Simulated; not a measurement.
# Be_K in KBr (Fm-3m), charge +1, part 2 of 2

How does the lattice of KBr (Fm-3m) respond to Be_K at charge +1, and which states lie at the filling edge? The model is a cell of 64 host atoms with 1 K taken out and 1 Be put in.

Plane-wave PAW DFT, PBE; relaxation and single points of a defect supercell at fixed charge in a uniform background.

So far: The starting structure; Relaxation, PBE.

### Step 3. Levels and charges at this geometry

Level of this step: plane-wave PAW DFT, PBE; single point of a charged defect supercell on the structure relaxed with PBE; PAW set soft_1.

This run also reports how far each state near the gap is spread.

qp1.point/input.yaml

```yaml
crystal:
  checkpoint: "../qp1.relax_smeared.run"
  host: checkpoint
total_charge: 1
basis:
  ecutwfc: 420
  xc_grid: 2
hamiltonian:
  xc: pbe
  pseudopotentials: { kind: paw, paw: { folder: soft_1 } }
kpoints:
  mp_grid: { grid: [1, 1, 1] }
scf:
  occupations: { method: fermi_dirac, width: 0.01 }
  max_iter: 60
output:
  forces: true
  eigenvalues: true
  charged_corrections:
    epsilon: 2.5
    static_epsilon: 5.66
    defect_position: [0.5, 0.5, 0.5]
  eigenstates: { localisation: true }
  populations: true
  band_densities: [{ bands: [v1, v1] }, { bands: [c1, c1] }]
  write_density: true
  write_potential: true
  volumetric_format: npy
checkpoint:
  read: "../qp1.relax_smeared.run"
  write: "../qp1.point.run"
  compress: false
  write_wavefunctions: false
  write_every: 100000
```

Run with:

```
> dft run input.yaml --threads 4 --pin off --max-ram 7536MiB --backend cpu --events-out ev --progress --plain --runs-dir out
```

Numbers of over 12 decimals in the logs are rounded to 6 here.

Output:

```text
[...]
Warning: the atoms were moved onto the symmetric positions of the space group found under crystal.symmetry.tolerance 1.0e-5 (fractional; [...]
Warning: checkpoint.read: the run can stay near the saved state's solution: 47 site(s) moved relative to the saved geometry (max |Δs| = 4.483e-6 fractional); [...]
crystal.checkpoint: the structure is that of <dir>, a `relax` run, at its step 15: its result, under pbe at a charge of 1 e; 64 atoms read, 0 with a starting moment; crystal.structure_sha256 for this input is
[...]
Crystal: 64 atoms, lattice volume = 2407.021 Å³
Basis set: ecut = 420 eV, 47089 PW (Γ), exchange–correlation on 180×180×180 points (8 copies of the dense FFT grid, shifted against one another)
Bands: 316, of which v1, the nominal top of the filled ones, is band 252 counted from 1 (251 counted from 0)
Symmetry: 2 space group operations
[...]
k-points: 1
[...]
iter 1 solved again at ethr=1.53e-8 eV; its pass at ethr=3.10e-3 eV (dr2=7.72e-5 eV) is discarded
[...]
SCF iter   3: F=-136939.559647 eV  HF=-136939.559647 eV  |F-HF|=1.12e-7  |Δ(HF+E_count)|=   1.35e-7  Δρ=1.60e-6  dr2=4.36e-8  ethr=1.98e-11  ⟨swp⟩=28.0  Hψ=2464  notcnv=0
SCF 1 converged in 3 iterations: F = -136939.559647 eV  dr2 = 4.36e-8
[...]
SCF converged after 3 iterations
Free energy (F): -136939.559647 eV
[...]
Internal energy: -136939.559647 eV  (E = F + TS)
E sigma→0 (E₀):  -136939.559647 eV
Fermi energy:    2.930388 eV
[...]
--- Forces (eV/Å), atoms counted from 1 ---
  atom   1  K     -0.00026011    -0.00000516     0.00026011
  atom   2  K      0.00029432    -0.00052868    -0.00007768
  [... 16 atoms left out ...]
  atom  19  K      0.00073122     0.00000356     0.00069439
  [... 11 atoms left out ...]
  atom  31  Br     0.00003964     0.00017912    -0.00061724
  [... 14 atoms left out ...]
  atom  46  Br    -0.00226184    -0.00090389     0.00226184
  [... 4 atoms left out ...]
  atom  51  K      0.00030576    -0.00006421    -0.00030576
  [... 1 atom left out ...]
  atom  53  Br     0.00059437     0.00003856    -0.00050890
  [... 3 atoms left out ...]
  atom  57  Be     0.00161906    -0.00030708    -0.00161906
  [... 1 atom left out ...]
  atom  59  K     -0.00069439     0.00000356    -0.00073122
  [... 1 atom left out ...]
  atom  61  Br     0.00061724     0.00017912    -0.00003964
  atom  62  Br    -0.00228720     0.00069842     0.00228720
  atom  63  Br     0.00050890     0.00003856    -0.00059437
  [... 1 atom left out ...]
  max |Σ_I F_I| component: 4.71e-6 eV/Å
--- Charged-cell corrections in eV (Makov–Payne, q = +1.000 e, ε = 2.500 of the electrons, 5.660 with the ions) ---
[...]
E_corr1          = +0.609715  (monopole, q²α_M/2εL)
  F Makov-Payne    = n/a  (the rows are of the electrons' constant alone; dft place-levels tells what screens the charge)
[...]
--- Band table (eV) ---
[...]
--- Löwdin populations: 64 sites ---
  site symbol       q [e]
     0      K      8.2597
     1      K      8.2595
  [... 16 atoms left out ...]
    18      K      8.2587
  [... 11 atoms left out ...]
    30     Br      7.6038
  [... 14 atoms left out ...]
    45     Br      7.5976
  [... 4 atoms left out ...]
    50      K      8.2577
  [... 1 atom left out ...]
    52     Br      7.6903
  [... 3 atoms left out ...]
    56     Be      0.5996
  [... 1 atom left out ...]
    58      K      8.2587
  [... 1 atom left out ...]
    60     Br      7.6038
    61     Br      7.5976
    62     Br      7.6903
  [... 1 atom left out ...]
  spilling = 0.003692 (of n_electrons = 504.000000)
--- Band densities, each state counted as filled ---
  window                                       electrons  max residual (eV)  cut levels
  bands: [v1, v1]                               2.000000             1.0e-9           0
  bands: [c1, c1]                               2.000000             5.4e-5           0
```

Elapsed: 23 s, on 4 threads of Arm Neoverse V2, shared host; peak memory 2.3 GiB; 85 s of CPU time.

From eigenstates.tsv, first k-point; energies on the run's zero. The participation number counts the atoms that a state is spread over, of 64; bands count from 0.

```
spin  band  energy (eV)  occupation  participation  largest share on  share
both   246        0.742        2.00            4.6              Br53   0.32
both   247        0.774        2.00            8.3              Br53   0.23
both   248        0.801        2.00           13.0              Br53   0.17
both   249        0.804        2.00            8.6              Br53   0.21
both   250        0.938        2.00            4.1              Br53   0.34
both   251        0.960        2.00            3.6              Br53   0.37
both   252        4.900        0.00           43.8               K41   0.09
both   253        5.859        0.00           19.0               K41   0.19
both   254        6.196        0.00           21.5               K41   0.13
both   255        6.364        0.00           30.9              Be57   0.08
both   256        6.370        0.00           34.7               K25   0.07
```

Under PBE at the zone centre alone, the highest filled state is spread over 4 of 64 atoms, and the lowest empty one, 3.94 eV above it, is spread over 44 of 64 atoms.

Löwdin populations of the atoms near the centre, and their excess over far atoms of the same element, which can also hold differences between inequivalent host sites (the log counts sites from 0):

```
atom  distance from the centre (Å)  electrons  excess
Be57                          1.07      0.600       -
Br46                          1.96      7.598  -0.084
Br62                          1.96      7.598  -0.084
Br61                          2.99      7.604  -0.078
Br31                          2.99      7.604  -0.078
Br63                          3.65      7.690   0.008
Br53                          3.66      7.690   0.008
 K59                          4.64      8.259  -0.001
```

Smooth density of the highest filled band in the ac plane at fractional y = 0.500, through the centre, with atoms of K and Br and Be within 0.45 Å of it.

Ten even steps from '0' (-0.01 Å⁻³) to '9' (0.26 Å⁻³), each cell a mean:
```
00000000000000000000000000000000000000
00000000000000000000000000000000000000
00000000000000000000000000000000000000
00000000000000000000000000000000000000
00000000000000000000000000000000000000
00000000000000000000000000000000000000
00000000000000000000000000000000000000
00000000000000000000000000000000000000
00000000000000000000000000000000000000
00000000000000000000000000000001000000
00000000000000000000000001122023210000
00000000000000000000000001486059621000
00000000000000000000000001487037521000
00000000000000000000000001122011110000
00000000000000000000000000000000000000
00000000000000000111110000000000000000
00000000000000001246421000000000000000
00000000000000001369731000000000000000
00000000000000000110110000000000000000
00000000000000001489621000000000000000
00000000000000001244310000000000000000
00000000000000000111100000000000000000
00000000000000000000000000000000000000
00000000000000000000000000000000000000
```
Columns run along a (13.4 Å), rows up along c (13.4 Å). Atoms in or near the plane, at fractional coordinates: K at (0.00, 0.00), K at (0.26, 0.25), Br at (0.01, 0.25), Br at (0.25, 0.00), K at (0.01, 0.50), K at (0.23, 0.77), Br at (0.00, 0.75), Br at (0.28, 0.52), K at (0.50, 0.99), K at (0.75, 0.25), Br at (0.50, 0.23), Br at (0.75, 0.99), Be at (0.44, 0.56), K at (0.75, 0.74) and more.

Smooth density of the lowest empty band in the ac plane at fractional y = 0.500, through the centre, with atoms of K and Br and Be within 0.45 Å of it.

Values in units of 1e-3 Å⁻³, 13 rows by 16 columns, each cell a mean:
```
0.4 0.5 0.3 0.6 1.0 0.3 0.6 1.0 1.3 0.5 0.3 1.0 0.9 0.2 0.4 0.4
0.3 0.6 0.5 0.2 0.3 0.9 1.3 1.4 1.4 1.4 1.0 0.4 0.2 0.5 0.6 0.4
0.7 0.2 0.3 0.8 0.5 0.7 0.7 0.6 0.7 1.1 1.1 0.5 0.5 0.5 0.3 0.4
1.3 0.2 0.4 0.7 0.5 0.3 0.6 2.0 2.0 0.3 0.6 0.9 0.8 0.3 0.2 0.9
0.2 0.7 1.1 0.7 0.3 0.5 0.8 1.4 0.9 0.6 0.7 0.3 0.2 0.5 0.4 0.2
0.5 0.9 1.4 0.4 1.5 0.9 2.2 4.3 5.1 1.5 0.6 0.2 0.5 0.2 0.4 0.3
2.1 0.7 1.5 0.5 2.0 1.4 3.3 7.3 4.5 1.3 0.4 0.5 1.0 0.6 0.3 0.3
0.3 1.0 1.5 0.9 0.4 0.4 1.3 1.8 1.2 0.7 0.5 0.2 0.3 0.2 0.4 0.3
0.3 0.5 1.1 0.8 0.5 0.6 0.6 0.4 0.3 0.4 0.5 0.3 0.2 0.4 0.4 0.2
1.3 0.4 0.4 0.7 1.4 0.2 0.2 0.7 0.7 0.2 0.3 0.6 1.1 0.3 0.3 0.8
0.5 0.2 0.5 0.3 0.3 0.4 0.2 0.7 0.8 0.2 0.4 0.3 0.4 0.7 0.6 0.3
0.3 0.5 0.5 0.3 0.2 0.4 0.5 0.3 0.2 0.4 0.4 0.3 0.4 0.7 0.8 0.5
0.7 0.3 0.2 0.6 1.0 0.2 0.4 0.4 0.5 0.3 0.2 0.8 0.6 0.2 0.4 0.6
```
Columns run along a (13.4 Å), rows up along c (13.4 Å). Atoms in or near the plane, at fractional coordinates: K at (0.00, 0.00), K at (0.26, 0.25), Br at (0.01, 0.25), Br at (0.25, 0.00), K at (0.01, 0.50), K at (0.23, 0.77), Br at (0.00, 0.75), Br at (0.28, 0.52), K at (0.50, 0.99), K at (0.75, 0.25), Br at (0.50, 0.23), Br at (0.75, 0.99), Be at (0.44, 0.56), K at (0.75, 0.74) and more.

Valence density in the ac plane at fractional y = 0.500, through the centre, with atoms of K and Br and Be within 0.45 Å of it. It is the smooth field of the valence electrons, not physical close to the nuclei.

Ten even steps from '0' (-0.1 e/Å³) to '9' (4.2 e/Å³), each cell a mean:
```
75100001222210001489620001221121000137
10000000111100000122100000112210000001
00000000000000000000000000000000000000
00000000010000000000000000000000000000
22100003564100000110000000012210000012
02200015997200012222100000268841000121
12100002553100012102210000269841000122
11000000000000012222100000013210000011
00000000000000000111000000000000000000
00000000011110000000000000000000000000
43100000122221000000000000012221000012
98410000220121000000000000122012100038
86300000122211000000000000022122100026
11000000000000000000000000001111000001
00000000000000000000000000000000000000
00000000000000000000000000000000000000
22100000133200000011100000124310000012
01210001599620001222210000379941000122
12210001478510001210221000258730000122
11000000011100000122210000011100000001
00000000000000000001000000000000000000
00000000000000000000000000000000000000
42000001222100000122100000112110000013
97200012201210001489620001221221000159
```
Columns run along a (13.4 Å), rows up along c (13.4 Å). Atoms in or near the plane, at fractional coordinates: K at (0.00, 0.00), K at (0.26, 0.25), Br at (0.01, 0.25), Br at (0.25, 0.00), K at (0.01, 0.50), K at (0.23, 0.77), Br at (0.00, 0.75), Br at (0.28, 0.52), K at (0.50, 0.99), K at (0.75, 0.25), Br at (0.50, 0.23), Br at (0.75, 0.99), Be at (0.44, 0.56), K at (0.75, 0.74) and more.

From the caveats of place-levels on the PBE run of this state at the zone centre alone, each cut to its opening words:

- charge +1: it parts from the run at its places by a charge that spreads by about 4.3 Å along one vector (2.3 Å or more is wide), by its potential at epsilon 2.5, taken [...]
- charge +1: its only k-point is the zone centre, where a defect's energies can be off by tenths of an eV or more

### Step 4. Summary of results

| Item | Value |
| --- | --- |
| charge | +1 |
| total moment | none, the run has no spin polarisation |
| energy gained in the first finished relaxation of this state as set up | 4.44 eV, from the randomly displaced start |
| largest displacement from the ideal sites | 1.39 Å |
| neighbours of Be57 | Br 2.22, Br 2.22, Br 2.26, Br 2.26, K 3.96, K 4.30, K 4.30, K 4.30, K 4.30 Å |
| move of Be57 off its site | 1.08 Å |
| highest filled state at the first k-point | spread over 4 of 64 atoms |
| lowest empty state at the first k-point | 3.94 eV above it, spread over 44 of 64 atoms |

**Reading.** At charge +1 the cell relaxes by 4.44 eV from its start (a figure that depends in part on that start) in its first finished relaxation; after the last one (PBE) atoms stand up to 1.39 Å from the ideal sites; at the first k-point the highest filled state is spread over 4 of 64 atoms and the lowest empty one lies 3.94 eV above it. place-levels (PBE) holds charge +1 at 0 μB. The energy fell by 4.443 eV from the randomly displaced start; against the sites as typed, Br46 ends farthest off, by 1.39 Å, once the mean shift is taken out. Be57 ends 1.07 Å from where it was put, so the defect's name tells the start alone. Against a neutral run at the same places, place-levels reads the difference in charge as wide (4.32 Å where it is widest against the cell, wide from 2.32 Å); the carrier so read can be that of either run. What this leaves open: sampling at the zone centre alone can move energies of charged and open-shell states by tenths of an eV or more in cells of this size; PBE makes the gap too small and tends to spread out bound carriers.

[Logs are printed without paths, hosts, clocks, repeated set-up lines and the standing remarks that a program may print on its own settings, such as how far it seeks lower states.]

[Hosts, paths, dates, database ids (printed as entryN), source tags and the programs' standing remarks are cut or masked in the printed files.]

[A defect's name tells the site on which it was built; relaxed atoms can leave that site.]

[For some hosts the program warned that the k-mesh of the response run may be too coarse for force constants and the static dielectric constant; such warnings are not shown here.]
